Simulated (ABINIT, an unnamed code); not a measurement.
## A GW chain in ABINIT: AlCl3 (C2/m)

How does a plane-wave GW calculation on AlCl3 (C2/m) run from the first input to the gap?

Method: PBEsol and many-body steps on it, plane waves, in ABINIT 10.8.3.

**1. Starting point**

The structure is monoclinic, space group C2/m (No. 12). Conventional cell: a = 5.914 Å, b = 10.234 Å, c = 6.148 Å, α = 90.00°, β = 108.25°, γ = 90.00°. Al has 6 Cl at 2.31 Å nearest. Cl has 2 Al at 2.31 Å nearest. Nearest to Cl lie 2 Al at 2.31 Å. Farther neighbours and most contacts between anions are not listed.

The cell and positions come from the Crystallography Open Database and are kept as given unless a step says otherwise.

**2. Ground state**

This step: ABINIT 10.8.3; DFT, PBEsol, plane waves, norm-conserving pseudopotentials.

The ground-state density comes first.

Input file run.abi:

```
acell 3*1.0 Angstrom
rprim 
  2.957000000000 -5.117000000000 0.000000000000
  2.957000000000 5.117000000000 0.000000000000
  -1.925331082300 0.000000000000 5.838750227900
ntypat 2
znucl 13 17
natom 8
typat 1 1 2 2 2 2 2 2
xred 
  0.833800000000 0.166200000000 0.000000000000
  0.166200000000 0.833800000000 0.000000000000
  0.069510000000 0.426890000000 0.775200000000
  0.573110000000 0.930490000000 0.224800000000
  0.930490000000 0.573110000000 0.224800000000
  0.426890000000 0.069510000000 0.775200000000
  0.214700000000 0.214700000000 0.226300000000
  0.785300000000 0.785300000000 0.773700000000
pp_dirpath "pseudos"
pseudos "Al.upf, Cl.upf"
ecut 25
ngkpt 4 4 4
nshiftk 1
shiftk 0 0 0
kptopt 1
chksymbreak 0
nband 32
occopt 1
tolvrs 1e-10
nstep 60
prtwf 0
optforces 0
optstress 0
indata_prefix "in"
outdata_prefix "out"
tmpdata_prefix "tmp"
```

Command:

```sh
> OMP_NUM_THREADS=1 mpirun -n 4 abinit run.abi > log
```

Numbers of over 12 decimals in the logs are rounded to 6 here.

The program printed:

```text
.Version 10.8.3 of ABINIT. v10.8.2 released Aug 2026.

 Symmetries : space group C2/m (# 12); Bravais mC (1-face-center monocl.)
================================================================================
 Values of the parameters that define the memory need of the present run
     intxc =       0    ionmov =       0      iscf =       7    lmnmax =       6
     lnmax =       6     mgfft =      54  mpssoang =       3    mqgrid =    3001
     natom =       8  nloc_mem =       1    nspden =       1   nspinor =       1
    nsppol =       1      nsym =       4    n1xccc =    2501    ntypat =       2
    occopt =       1   xclevel =       2
-    mband =          32        mffmem =           1         mkmem =           6
       mpw =        7143          nfft =      157464          nkpt =          24
================================================================================
  Rough estimation (10% accuracy) of disk space for files :
================================================================================

--------------------------------------------------------------------------------
------------- Echo of variables that govern the present computation ------------
--------------------------------------------------------------------------------
 -outvars: echo values of preprocessed input variables --------
            acell      1.8897261259E+00  1.8897261259E+00  1.8897261259E+00 Bohr

      chksymbreak           0
             ecut      2.50000000E+01 Hartree
-          fftalg         312

              ixc     -116133
              kpt      0.00000000E+00  0.00000000E+00  0.00000000E+00
                       2.50000000E-01  0.00000000E+00  0.00000000E+00
                       5.00000000E-01  0.00000000E+00  0.00000000E+00
                       2.50000000E-01  2.50000000E-01  0.00000000E+00
                       5.00000000E-01  2.50000000E-01  0.00000000E+00
                      -2.50000000E-01  2.50000000E-01  0.00000000E+00
                       5.00000000E-01  5.00000000E-01  0.00000000E+00
                       0.00000000E+00  0.00000000E+00  2.50000000E-01
                       2.50000000E-01  0.00000000E+00  2.50000000E-01
   [... 13 further rows ...]
                      -2.50000000E-01  2.50000000E-01  5.00000000E-01
                       5.00000000E-01  5.00000000E-01  5.00000000E-01
         kptrlatt        4    0    0      0    4    0      0    0    4
          kptrlen      4.46727662E+01
P           mkmem           6
            natom           8
            nband          32
            ngfft          54      54      54
             nkpt          24
            nstep          60
             nsym           4
           ntypat           2
              occ      2.000000  2.000000  2.000000  2.000000  2.000000  2.000000
                       2.000000  2.000000  2.000000  2.000000  2.000000  2.000000
                       2.000000  2.000000  2.000000  2.000000  2.000000  2.000000
                       2.000000  2.000000  2.000000  2.000000  2.000000  2.000000
                       0.000000  0.000000  0.000000  0.000000  0.000000  0.000000
                       0.000000  0.000000
        optforces           0
        optstress           0
            prtwf           0
            rprim      2.9570000000E+00 -5.1170000000E+00  0.0000000000E+00
[...]
spgroup          12

           tolvrs      1.00000000E-10

             xred      8.3380000000E-01  1.6620000000E-01  0.0000000000E+00
[...]
znucl       13.00000   17.00000

================================================================================

 chkinp: Checking input parameters for consistency.

================================================================================
== DATASET  1 ==================================================================
-   mpi_nproc: 4, omp_nthreads: 1 (-1 if OMP is not activated)

--- !DatasetInfo
iteration_state: {dtset: 1, }
dimensions: {natom: 8, nkpt: 24, mband: 32, nsppol: 1, nspinor: 1, nspden: 1, mpw: 7143, }
cutoff_energies: {ecut:  25.0, pawecutdg:  -1.0, }
electrons: {nelect:   4.80000000E+01, charge:   0.00000000E+00, occopt:   1.00000000E+00, tsmear:   1.00000000E-02, }

 Real(R)+Recip(G) space primitive vectors, cartesian coordinates (Bohr,Bohr^-1):
 R(1)=  5.5879202 -9.6697286  0.0000000  G(1)=  0.0894787 -0.0517078  0.0295057
 R(2)=  5.5879202  9.6697286  0.0000000  G(2)=  0.0894787  0.0517078  0.0295057
 R(3)= -3.6383484  0.0000000 11.0336388  G(3)=  0.0000000  0.0000000  0.0906319
 Unit cell volume ucvol=  1.1923760E+03 bohr^3
 Angles (23,13,12)=  9.90147741E+01  9.90147741E+01  1.19954684E+02 degrees

 getcut: wavevector=  0.0000  0.0000  0.0000  ngfft=  54  54  54
         ecut(hartree)=     25.000   => boxcut(ratio)=   2.06506

--- Pseudopotential description ------------------------------------------------
- Al Generated using ONCVPSP code by D. R. Hamann
- 13.00000   3.00000  180301                  znucl, zion, pspdat
12 -116133 2 -1 1876                          pspcod,pspxc,lmax,lloc,mmax
     nproj     2     2     2
  pspatm : epsatm=    0.68509285
         --- l  ekb(1:nproj) -->
[...]
pspatm: atomic psp has been read  and splines computed

- Cl Generated using ONCVPSP code by D. R. Hamann
- 17.00000   7.00000  180301                  znucl, zion, pspdat
12 -116133 2 -1 1028                          pspcod,pspxc,lmax,lloc,mmax
     nproj     2     2     2
  pspatm : epsatm=    8.95520293
         --- l  ekb(1:nproj) -->
[...]
pspatm: atomic psp has been read  and splines computed

   2.64486736E+03                                ecore*ucvol(ha*bohr**3)
--------------------------------------------------------------------------------

_setup2: Arith. and geom. avg. npw (full set) are    7118.109    7118.098

================================================================================

--- !BeginCycle
iteration_state: {dtset: 1, }
solver: {iscf: 7, nstep: 60, nline: 4, wfoptalg: 0, }
tolerances: {tolvrs: 1.00E-10, }

     iter   Etot(hartree)      deltaE(h)  residm     vres2
 ETOT  1  -103.18169243959    -1.032E+02 3.030E-02 8.196E+01
 ETOT  2  -103.24072376801    -5.903E-02 6.228E-03 8.753E+00
 ETOT  3  -103.24328671789    -2.563E-03 2.141E-03 4.334E-01
 ETOT  4  -103.24331624306    -2.953E-05 1.655E-03 1.237E-01
 ETOT  5  -103.24332364625    -7.403E-06 1.482E-03 1.211E-02
 ETOT  6  -103.24332423640    -5.901E-07 1.002E-03 1.586E-03
 ETOT  7  -103.24332432831    -9.191E-08 2.176E-03 2.051E-05
 ETOT  8  -103.24332433023    -1.923E-09 1.980E-03 9.296E-07
 ETOT  9  -103.24332433029    -6.072E-11 3.156E-03 5.985E-08
 ETOT 10  -103.24332433030    -9.550E-12 1.441E-03 7.826E-09
 ETOT 11  -103.24332433030     3.695E-13 1.171E-03 7.986E-10
 ETOT 12  -103.24332433030    -1.023E-12 3.752E-04 6.817E-11

 At SCF step   12       vres2   =  6.82E-11 < tolvrs=  1.00E-10 =>converged.

--- !ResultsGS
iteration_state: {dtset: 1, }
comment   : Summary of ground state results
lattice_vectors:
- [  5.5879202,  -9.6697286,   0.0000000, ]
- [  5.5879202,   9.6697286,   0.0000000, ]
- [ -3.6383484,   0.0000000,  11.0336388, ]
lattice_lengths: [  11.16819,   11.16819,   11.61804, ]
lattice_angles: [ 99.015,  99.015, 119.955, ] # degrees, (23, 13, 12)
lattice_volume:   1.1923760E+03
convergence: {deltae: -1.023E-12, res2:  6.817E-11, residm:  3.752E-04, diffor:  0.000E+00, }
etotal    :  -1.03243324E+02
entropy   :   0.00000000E+00
fermie    :   3.29536247E-02
cartesian_stress_tensor: null
pressure_GPa: null
xred      :
- [  8.3380E-01,   1.6620E-01,   0.0000E+00, Al]
- [  1.6620E-01,   8.3380E-01,   0.0000E+00, Al]
- [  6.9510E-02,   4.2689E-01,   7.7520E-01, Cl]
- [  5.7311E-01,   9.3049E-01,   2.2480E-01, Cl]
- [  9.3049E-01,   5.7311E-01,   2.2480E-01, Cl]
- [  4.2689E-01,   6.9510E-02,   7.7520E-01, Cl]
- [  2.1470E-01,   2.1470E-01,   2.2630E-01, Cl]
- [  7.8530E-01,   7.8530E-01,   7.7370E-01, Cl]
cartesian_forces: null
force_length_stats: {min: null, max: null, mean: null, }

 Integrated electronic density in atomic spheres:
 ------------------------------------------------
 Atom  Sphere_radius  Integrated_density
[...]
================================================================================

 ----iterations are completed or convergence reached----

 Mean square residual over all n,k,spin=   15.234E-07; max=  37.522E-05
 reduced coordinates (array xred) for    8 atoms
[...]
0.573110000000      0.930490000000      0.224800000000
       0.930490000000      0.573110000000      0.224800000000
       0.426890000000      0.069510000000      0.775200000000
       0.214700000000      0.214700000000      0.226300000000
       0.785300000000      0.785300000000      0.773700000000
 rms dE/dt=  0.0000E+00; max dE/dt=  0.0000E+00; dE/dt below (all hartree)
    1       0.000000000000      0.000000000000      0.000000000000
    2       0.000000000000      0.000000000000      0.000000000000
    3       0.000000000000      0.000000000000      0.000000000000
    4       0.000000000000      0.000000000000      0.000000000000
    5       0.000000000000      0.000000000000      0.000000000000
    6       0.000000000000      0.000000000000      0.000000000000
    7       0.000000000000      0.000000000000      0.000000000000
    8       0.000000000000      0.000000000000      0.000000000000

 cartesian coordinates (angstrom) at end:
    1      2.957000    -3.416109     0.000000
    2      2.957000     3.416109     0.000000
    3     -0.024662     1.828713     4.526199
    4      4.013331     1.828713     1.312551
    5      4.013331    -1.828713     1.312551
    6     -0.024662    -1.828713     4.526199
    7      0.834033     0.000000     1.321309
    8      3.154636     0.000000     4.517441
 length scales=  1.889726125908  1.889726125908  1.889726125908 bohr
              =  1.000000000000  1.000000000000  1.000000000000 angstroms
 prteigrs : about to open file out_EIG
 Fermi (or HOMO) energy (hartree) =   0.03295   Average Vxc (hartree)=  -0.32862
 Eigenvalues (hartree) for nkpt=  24  k points:
 kpt#   1, nband= 32, wtk=  0.01563, kpt=  0.0000  0.0000  0.0000 (reduced coord)
  -0.51424   -0.46789   -0.46226   -0.46174   -0.45033   -0.44981   -0.17560   -0.13906
  -0.10622   -0.10195   -0.09639   -0.08445   -0.07952   -0.04078   -0.02252   -0.01829
  -0.01435   -0.00420   -0.00309    0.01761    0.02055    0.02458    0.02484    0.02608
   0.23013    0.23479    0.28955    0.32444    0.34493    0.34830    0.36397    0.36899
 prteigrs : prtvol=0 or 1, do not print more k-points.

--- !EnergyTerms
iteration_state     : {dtset: 1, }
comment             : Components of total free energy in Hartree
kinetic             :  3.54363514535173E+01
hartree             :  1.83284741881685E+01
xc                  : -2.89475869845338E+01
Ewald energy        : -7.69287941958495E+01
psp_core            :  2.21814871675287E+00
local_psp           : -6.75383250268078E+01
non_local_psp       :  1.41884075184512E+01
total_energy        : -1.03243324330301E+02
total_energy_eV     : -2.80939397567091E+03
band_energy         : -7.18540529914464E+00

== END DATASET(S) ==============================================================
================================================================================

 -outvars: echo values of variables after computation  --------
           etotal     -1.0324332433E+02
            nband          32
             nkpt          24
          spgroup          12
 [... the other variables as echoed above ...]

 Calculation completed.
```

Elapsed: 70 s, on 4 MPI ranks of Arm Neoverse V1, shared host; peak memory 0.45 GiB.

This step gave:

| Item | Value |
| --- | --- |
| total energy | -2809.3940 eV |
| gap | 5.152 eV |
| k of the valence top | 0.5, 0.5, 0 |
| k of the conduction bottom | 0.5, 0, 0.5 |
| least direct gap | 5.229 eV |

The gap is indirect, with the least direct gap 0.08 eV higher.

(Part 1 of 3 ends here.)

[Paths, hosts, dates, memory and timing lines, banners, echoed tables and standing remarks are left out of the program output.]

[Logs are printed without paths, hosts, clocks, repeated set-up lines and the standing remarks that a program may print on its own settings, such as how far it seeks lower states.]

[Runs of the session that timed out or met a known fault of the program may be left out.]

[Hosts, paths, dates, database ids (printed as entryN), source tags and the programs' standing remarks are cut or masked in the printed files.]

[G0W0 gaps are taken among the corrected bands and points alone; a level outside them can change the order at an edge.]

[Where the unnamed code stands beside ABINIT at settings called matched, ABINIT's density can come from a denser mesh and the files from another edition; pairs whose starting gaps differed by over 0.03 eV were left out, so agreement reads better than it is.]
